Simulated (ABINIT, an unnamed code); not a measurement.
# Quasiparticle gap of CsBr (Pm-3m) in ABINIT, part 2 of 2

How does a plane-wave GW calculation on CsBr (Pm-3m) run from the first input to the gap?

ABINIT 10.8.3.22 (patched build); PBE and many-body steps on it, plane waves. Known limits of the many-body steps: not at the basis limit; no spin-orbit coupling; coarse k mesh.

So far. Step 2 (Ground state): The gap is direct, at Γ. Step 3 (Bands along the symmetry lines): The gap is 4.527 eV, as in the run before at this level.

The database entry behind the starting cell differs from later determinations by our own check (0.1 to 0.3 % short, probably kX units), so it need not match the best structure at ambient conditions.

### Step 4. Empty states on the mesh, 2×2×2 mesh, 50 bands

Level of this step: DFT, PBE, plane waves, norm-conserving pseudopotentials (ABINIT).

The sums over transitions need many empty states on a uniform mesh; this step solves for them.

The input, run.abi:

```
acell 3*1.0 Angstrom
rprim 
  4.286000000000 0.000000000000 0.000000000000
  0.000000000000 4.286000000000 0.000000000000
  0.000000000000 0.000000000000 4.286000000000
ntypat 2
znucl 55 35
natom 2
typat 1 2
xred 
  0.000000000000 0.000000000000 0.000000000000
  0.500000000000 0.500000000000 0.500000000000
pp_dirpath "pseudos"
pseudos "Cs.upf, Br.upf"
ecut 19
ngkpt 2 2 2
nshiftk 1
shiftk 0 0 0
kptopt 1
chksymbreak 0
iscf -2
irdden 1
istwfk *1
nband 50
nbdbuf 4
tolwfr 1e-09
nstep 60
prtvol 0
indata_prefix "in"
outdata_prefix "out"
tmpdata_prefix "tmp"
```

The run is started by

```bash
abinit run.abi > log
```

Numbers of over 12 decimals in the logs are rounded to 6 here.

The program printed:

```text
.Version 10.8.3.22 of ABINIT. v10.8.2 released Aug 2026.

 Symmetries : space group Pm -3 m (#221); Bravais cP (primitive cubic)
[... echo of the input left out ...]
== DATASET  1 ==================================================================
-   mpi_nproc: 1, omp_nthreads: -1 (-1 if OMP is not activated)

--- !DatasetInfo
iteration_state: {dtset: 1, }
dimensions: {natom: 2, nkpt: 4, mband: 50, nsppol: 1, nspinor: 1, nspden: 1, mpw: 2176, }
cutoff_energies: {ecut:  19.0, pawecutdg:  -1.0, }
electrons: {nelect:   1.60000000E+01, charge:   0.00000000E+00, occopt:   1.00000000E+00, tsmear:   1.00000000E-02, }

 Real(R)+Recip(G) space primitive vectors, cartesian coordinates (Bohr,Bohr^-1):
 R(1)=  8.0993662  0.0000000  0.0000000  G(1)=  0.1234665  0.0000000  0.0000000
 R(2)=  0.0000000  8.0993662  0.0000000  G(2)=  0.0000000  0.1234665  0.0000000
 R(3)=  0.0000000  0.0000000  8.0993662  G(3)=  0.0000000  0.0000000  0.1234665
 Unit cell volume ucvol=  5.3131625E+02 bohr^3
 Angles (23,13,12)=  9.00000000E+01  9.00000000E+01  9.00000000E+01 degrees

 getcut: wavevector=  0.0000  0.0000  0.0000  ngfft=  32  32  32
         ecut(hartree)=     19.000   => boxcut(ratio)=   2.01352

--- Pseudopotential description ------------------------------------------------
- Cs Generated using ONCVPSP code by D. R. Hamann
- 55.00000   9.00000  171031                  znucl, zion, pspdat
12 -101130 3 -1 2414                          pspcod,pspxc,lmax,lloc,mmax
     nproj     2     2     2     2
  pspatm : epsatm=   22.81663564
         --- l  ekb(1:nproj) -->
             0    6.176104    0.756334
             1    6.263084    0.786397
             2    3.737592    0.906929
[...]
pspatm: atomic psp has been read  and splines computed

- Br Generated using ONCVPSP code by D. R. Hamann
- 35.00000   7.00000  171031                  znucl, zion, pspdat
12 -101130 2 -1 1098                          pspcod,pspxc,lmax,lloc,mmax
     nproj     2     2     2     0
  pspatm : epsatm=   11.64859065
         --- l  ekb(1:nproj) -->
[...]
pspatm: atomic psp has been read  and splines computed

--------------------------------------------------------------------------------

================================================================================
 prteigrs : about to open file out_EIG
 Non-SCF case, kpt    1 (  0.00000  0.00000  0.00000), residuals and eigenvalues=
  6.76E-10  3.41E-10  7.79E-11  3.32E-10  6.11E-10  2.63E-10  4.22E-10  6.90E-10
  4.85E-10  1.31E-10  2.13E-10  1.17E-10  2.53E-10  3.82E-10  3.05E-10  9.36E-10
  2.25E-10  3.62E-10  5.55E-10  1.19E-10  3.49E-10  6.86E-10  2.07E-10  2.67E-10
[...]
1.70E-08  1.03E-05
 -6.7626E-01 -4.0436E-01 -1.8348E-01 -1.8348E-01 -1.8348E-01  5.0190E-02
  5.0190E-02  5.0190E-02  2.1655E-01  2.3134E-01  2.3134E-01  3.8629E-01
  3.8629E-01  3.8629E-01  4.9582E-01  4.9582E-01  5.4273E-01  5.4273E-01
[...]
1.0532E+00  1.0532E+00  1.0650E+00  1.0650E+00  1.0650E+00  1.1203E+00
  1.1965E+00  1.1965E+00  1.1965E+00  1.2378E+00  1.2378E+00  1.2378E+00
  1.3305E+00  1.3305E+00
 prteigrs : prtvol=0 or 1, do not print more k-points.

--- !ResultsGS
iteration_state: {dtset: 1, }
comment   : Summary of ground state results
lattice_vectors:
- [  8.0993662,   0.0000000,   0.0000000, ]
- [  0.0000000,   8.0993662,   0.0000000, ]
- [  0.0000000,   0.0000000,   8.0993662, ]
lattice_lengths: [   8.09937,    8.09937,    8.09937, ]
lattice_angles: [ 90.000,  90.000,  90.000, ] # degrees, (23, 13, 12)
lattice_volume:   5.3131625E+02
convergence: {deltae:  0.000E+00, res2:  0.000E+00, residm:  9.977E-10, diffor:  0.000E+00, }
etotal    :  -3.92390151E+01
entropy   :   0.00000000E+00
fermie    :   5.01902092E-02
cartesian_stress_tensor: null
pressure_GPa: null
xred      :
- [  0.0000E+00,   0.0000E+00,   0.0000E+00, Cs]
- [  5.0000E-01,   5.0000E-01,   5.0000E-01, Br]
cartesian_forces: null
force_length_stats: {min: null, max: null, mean: null, }

 Integrated electronic density in atomic spheres:
 ------------------------------------------------
 Atom  Sphere_radius  Integrated_density
[...]
================================================================================

 ----iterations are completed or convergence reached----

 Mean square residual over all n,k,spin=   52.231E-11; max=  99.770E-11
 reduced coordinates (array xred) for    2 atoms
       0.000000000000      0.000000000000      0.000000000000
       0.500000000000      0.500000000000      0.500000000000

 cartesian coordinates (angstrom) at end:
    1      0.000000     0.000000     0.000000
    2      2.143000     2.143000     2.143000
 length scales=  1.889726125908  1.889726125908  1.889726125908 bohr
              =  1.000000000000  1.000000000000  1.000000000000 angstroms
 prteigrs : about to open file out_EIG
 Eigenvalues (hartree) for nkpt=   4  k points:
 kpt#   1, nband= 50, wtk=  0.12500, kpt=  0.0000  0.0000  0.0000 (reduced coord)
[...]
0.89083    0.92852    0.92852    1.04271    1.05320    1.05320    1.06505    1.06505
   1.06505    1.12026    1.19653    1.19653    1.19653    1.23776    1.23776    1.23776
   1.33050    1.33052
 prteigrs : prtvol=0 or 1, do not print more k-points.

== END DATASET(S) ==============================================================
================================================================================

 -outvars: echo values of variables after computation  --------
            nband          50
             nkpt           4
          spgroup         221
 [... the other variables as echoed above ...]

 Calculation completed.
```

Numbers from this step:

```yaml
gap: 4.527 eV
k_of_the_valence_top: 0, 0, 0
k_of_the_conduction_bottom: 0, 0, 0
least_direct_gap: 4.527 eV
k_points_computed: 4
lowest_point_of_the_top_converged_band_above_the_valence_top: 29.24 eV
```

On this mesh the gap is 4.527 eV.

### Step 5. Screening, 2×2×2 mesh, 46 bands, screening to 98 eV

The RPA dielectric matrix is built and inverted for each q.

This step: RPA screening on PBE, plane waves, norm-conserving pseudopotentials.

Changes to run.abi since step 4:

```diff
@@ -20,10 +20,11 @@
 chksymbreak 0
-iscf -2
-irdden 1
 istwfk *1
-nband 50
-nbdbuf 4
-tolwfr 1e-09
-nstep 60
-prtvol 0
+occopt 1
+irdwfk 1
+optdriver 3
+nband 46
+ecuteps 3.6
+inclvkb 2
+awtr 1
+symchi 1
 indata_prefix "in"
```

The run is started by

```bash
abinit run.abi > log
```

The program printed:

```text
.Version 10.8.3.22 of ABINIT. v10.8.2 released Aug 2026.

 Symmetries : space group Pm -3 m (#221); Bravais cP (primitive cubic)
[... echo of the input left out ...]
== DATASET  1 ==================================================================
-   mpi_nproc: 1, omp_nthreads: -1 (-1 if OMP is not activated)

--- !DatasetInfo
iteration_state: {dtset: 1, }
dimensions: {natom: 2, nkpt: 4, mband: 46, nsppol: 1, nspinor: 1, nspden: 1, mpw: 2176, }
cutoff_energies: {ecut:  19.0, pawecutdg:  -1.0, }
electrons: {nelect:   1.60000000E+01, charge:   0.00000000E+00, occopt:   1.00000000E+00, tsmear:   1.00000000E-02, }

 SCREENING: Calculation of the susceptibility and dielectric matrices

 Based on a program developped by R.W. Godby, V. Olevano, G. Onida, and L. Reining.
 Incorporated in ABINIT by V. Olevano, G.-M. Rignanese, and M. Torrent.
.Using double precision arithmetic ; gwpc =  8

[... cell and pseudopotentials left out ...]
--------------------------------------------------------------------------------

 ==== K-mesh for the wavefunctions ====
 Number of points in the irreducible wedge :     4
[... list of points left out ...]
 Together with 48 symmetry operations and time-reversal symmetry
 yields     8 points in the full Brillouin Zone.

 ==== Q-mesh for the screening function ====
 Number of points in the irreducible wedge :     4
[... list of points left out ...]
 Together with 48 symmetry operations and time-reversal symmetry
 yields     8 points in the full Brillouin Zone.

 setmesh: FFT mesh size selected  =    24x   24x   24
          total number of points  =        13824

 vcoul_init : cutoff-mode = AUXILIARY_FUNCTION
 q-points for optical limit:   1
     1)      0.000010    0.000020    0.000030

- screening: taking advantage of time-reversal symmetry
- Maximum band index for partially occupied states nbvw = 8
- Remaining bands to be divided among processors   nbcw = 38
- Number of bands treated by each node ~38

 Number of electrons calculated from density =   16.0000; Expected =   16.0000
 average of density, n =  0.030114
 r_s =    1.9940
 omega_plasma =   16.7394 [eV]

 calculating chi0 at frequencies [eV] :
  1    0.000000E+00    0.000000E+00
  2    0.000000E+00    1.673937E+01

--------------------------------------------------------------------------------
  q-point number  1        q = ( 0.000000, 0.000000, 0.000000) [r.l.u.]
--------------------------------------------------------------------------------
[... chi0 elements left out ...]
 For q-point:  0.000010 0.000020 0.000030
  dielectric constant =   3.3747
  dielectric constant without local fields =   3.9706

  Average fulfillment of the sum rule on Im[epsilon] for q-point    1 :     62.31  [%]
[... wings left out ...]
  q-point number  2        q = ( 0.500000, 0.000000, 0.000000) [r.l.u.]
--------------------------------------------------------------------------------
[... chi0 elements left out ...]
  Average fulfillment of the sum rule on Im[epsilon] for q-point    2 :     77.89  [%]

 [... 2 further q-points ...]
```

This step gave:

```yaml
eps_infinity_with_local_fields_on_this_mesh_along_the_program_s_q_direction: 3.375
the_same_without_local_fields: 3.971
plasma_frequency: 16.74 eV
plane_waves_in_the_screening_matrix: 171
```

Local fields lower ε∞ by 15 %. On a Γ-centred mesh this coarse the value itself is usually too large, while a short band sum pulls it down.

### Step 6. Self-energy, 2×2×2 mesh, 46 bands, screening to 98 eV

The self-energy is evaluated for the states that the input lists, and the levels follow from it, in one-shot runs by the linearised quasiparticle equation.

This step: G0W0 on PBE, plane waves, norm-conserving pseudopotentials.

Changes to run.abi since step 5:

```diff
@@ -23,8 +23,15 @@
 irdwfk 1
-optdriver 3
+optdriver 4
 nband 46
+gwcalctyp 0
+ecutsigx 19
+symsigma 1
+nkptgw 1
+kptgw 
+  0.0000000000 0.0000000000 0.0000000000
+bdgw 
+  6 11
 ecuteps 3.6
-inclvkb 2
-awtr 1
-symchi 1
+irdscr 1
+ppmodel 1
 indata_prefix "in"
```

The run is started by

```bash
abinit run.abi > log
```

The program printed:

```text
.Version 10.8.3.22 of ABINIT. v10.8.2 released Aug 2026.

 Symmetries : space group Pm -3 m (#221); Bravais cP (primitive cubic)
[... echo of the input left out ...]
== DATASET  1 ==================================================================
-   mpi_nproc: 1, omp_nthreads: -1 (-1 if OMP is not activated)

--- !DatasetInfo
iteration_state: {dtset: 1, }
dimensions: {natom: 2, nkpt: 4, mband: 46, nsppol: 1, nspinor: 1, nspden: 1, mpw: 2176, }
cutoff_energies: {ecut:  19.0, pawecutdg:  -1.0, }
electrons: {nelect:   1.60000000E+01, charge:   0.00000000E+00, occopt:   1.00000000E+00, tsmear:   1.00000000E-02, }

 SIGMA: Calculation of the GW corrections

 Based on a program developped by R.W. Godby, V. Olevano, G. Onida, and L. Reining.
 Incorporated in ABINIT by V. Olevano, G.-M. Rignanese, and M. Torrent.
.Using double precision arithmetic ; gwpc =  8

[... cell and pseudopotentials left out ...]
--------------------------------------------------------------------------------

 ==== K-mesh for the wavefunctions ====
 Number of points in the irreducible wedge :     4
[... list of points left out ...]
 Together with 48 symmetry operations and time-reversal symmetry
 yields     8 points in the full Brillouin Zone.

 ==== Q-mesh for screening function ====
 Number of points in the irreducible wedge :     4
[... list of points left out ...]
 Together with 48 symmetry operations and time-reversal symmetry
 yields     8 points in the full Brillouin Zone.

 vcoul_init : cutoff-mode = AUXILIARY_FUNCTION
 q-points for optical limit:   1
     1)      0.000010    0.000020    0.000030
 setmesh: FFT mesh size selected  =    32x   32x   32
          total number of points  =        32768

 Number of electrons calculated from density =   16.0000; Expected =   16.0000
 average of density, n =  0.030114
 r_s =    1.9940
 omega_plasma =   16.7394 [eV]

 === KS Band Gaps ===
  >>>> For spin  1
   Minimum direct gap =   4.5267 [eV], located at k-point      :   0.0000  0.0000  0.0000
   Fundamental gap    =   4.5267 [eV], Top of valence bands at :   0.0000  0.0000  0.0000
                                       Bottom of conduction at :   0.0000  0.0000  0.0000
 SIGMA fundamental parameters:
 PLASMON POLE MODEL  1
 number of plane-waves for SigmaX                 2103
 number of plane-waves for SigmaC and W            171
 number of plane-waves for wavefunctions          2103
 number of bands                                    46
 number of independent spin polarizations            1
 number of spinorial components                      1
 number of k-points in IBZ                           4
 number of q-points in IBZ                           4
 number of symmetry operations                      48
 number of k-points in BZ                            8
 number of q-points in BZ                            8
 number of frequencies for dSigma/dE                 9
 frequency step for dSigma/dE [eV]                0.25
 number of omega for Sigma on real axis              0
 max omega for Sigma on real axis  [eV]           0.00
 zcut for avoiding poles [eV]                     0.10

 EPSILON^-1 parameters (SCR file):
 dimension of the eps^-1 matrix on file            171
 dimension of the eps^-1 matrix used               171
 number of plane-waves for wavefunctions          2103
 number of bands                                    46
 number of q-points in IBZ                           4
 number of frequencies                               2
 number of real frequencies                          1
 number of imag frequencies                          1

 matrix elements of self-energy operator (all in [eV])

 Perturbative Calculation

--- !SelfEnergy_ee
iteration_state: {dtset: 1, }
kpoint     : [   0.000,    0.000,    0.000, ]
spin       : 1
KS_gap     :    4.527
QP_gap     :    6.249
Delta_QP_KS:    1.723
data: !SigmaeeData |
     Band     E0 <VxcDFT>   SigX SigC(E0)      Z dSigC/dE  Sig(E)    E-E0       E
        6   1.366 -12.789 -16.375   2.588   0.821  -0.218 -13.609  -0.820   0.546
        7   1.366 -12.789 -16.375   2.588   0.821  -0.218 -13.609  -0.820   0.546
        8   1.366 -12.789 -16.375   2.588   0.821  -0.218 -13.609  -0.820   0.546
        9   5.892  -7.224  -3.143  -3.023   0.853  -0.172  -6.321   0.903   6.795
       10   6.295  -7.280  -3.266  -2.894   0.847  -0.181  -6.332   0.948   7.243
       11   6.295  -7.280  -3.266  -2.894   0.847  -0.181  -6.332   0.948   7.243

== END DATASET(S) ==============================================================
================================================================================

 -outvars: echo values of variables after computation  --------
           etotal      0.0000000000E+00
            nband          46
             nkpt           4
          spgroup         221
 [... the other variables as echoed above ...]

 Calculation completed.
```

This step gave:

| Item | Value |
| --- | --- |
| G0W0 gap on the points computed | 6.249 eV |
| starting gap on the mesh | 4.527 eV |
| k of the valence top | 0, 0, 0 |
| k of the conduction bottom | 0, 0, 0 |
| Z at the valence top | 0.821 |
| Z at the conduction bottom | 0.853 |
| least direct G0W0 gap on the computed points | 6.249 eV |

The gap on the mesh goes from 4.53 eV to 6.25 eV, a correction of +1.72 eV.

Limits: finite bands, cutoff and mesh; no spin-orbit coupling; coarse k mesh. v1 is the top filled band, c1 the lowest empty one. The levels before and after the correction (eV, zero at the valence-band top of each column):

|  | conduction bottom | valence top |
| --- | --- | --- |
| Kohn-Sham | 4.53 | 0.00 |
| G0W0 | 6.25 | 0.00 |

|  | level | energy (eV) |
| --- | --- | --- |
| Kohn-Sham | Γ v3-v1 | 0.000 |
| Kohn-Sham | Γ c1 | 4.527 |
| Kohn-Sham | Γ c2-c3 | 4.929 |
| G0W0 | Γ v3-v1 | 0.000 |
| G0W0 | Γ c1 | 6.249 |
| G0W0 | Γ c2-c3 | 6.697 |

### Step 8. Summary of results

```json
{
 "PBE gap": "4.53 eV, direct",
 "G0W0 gap on the mesh": "6.25 eV",
 "GW settings": "2×2×2 mesh, 46 bands, screening to 98 eV, Godby-Needs plasmon pole",
 "known limits": "not at the basis limit; no spin-orbit coupling; coarse k mesh"
}
```

What this shows: G0W0 moves the gap on the mesh from 4.53 eV to 6.25 eV (+1.72 eV), with Z of 0.82 and 0.85 at the edges. Local fields lower the RPA ε∞ on this mesh from 3.97 to 3.37; a Γ-centred mesh this coarse tends to raise both, most where the direct gap is narrow, while a short band sum lowers them. Only 1 of the mesh's irreducible points was corrected, so a valley elsewhere could overtake. The dearest step here is «bands along the symmetry lines». Bands and cutoff are finite, so the gap is not at the basis limit. The miss can reach some tenths of an eV and take either sign; the mesh is an error of its own. In the G0W0 run levels were corrected at 1 k point alone, so a gap called «on the mesh» is the least over those, and an edge elsewhere would be missed. The 2×2×2 mesh is coarse for this cell, which bears on the long-range parts of exchange and screening. The many-body steps are scalar-relativistic: spin-orbit coupling is not in them.

[Paths, hosts, dates, memory and timing lines, banners, echoed tables and standing remarks are left out of the program output.]

[Logs are printed without paths, hosts, clocks, repeated set-up lines and the standing remarks that a program may print on its own settings, such as how far it seeks lower states.]

[Runs of the session that timed out or met a known fault of the program may be left out.]

[Hosts, paths, dates, database ids (printed as entryN), source tags and the programs' standing remarks are cut or masked in the printed files.]

[G0W0 gaps are taken among the corrected bands and points alone; a level outside them can change the order at an edge.]

[Where the unnamed code stands beside ABINIT at settings called matched, ABINIT's density can come from a denser mesh and the files from another edition; pairs whose starting gaps differed by over 0.03 eV were left out, so agreement reads better than it is.]
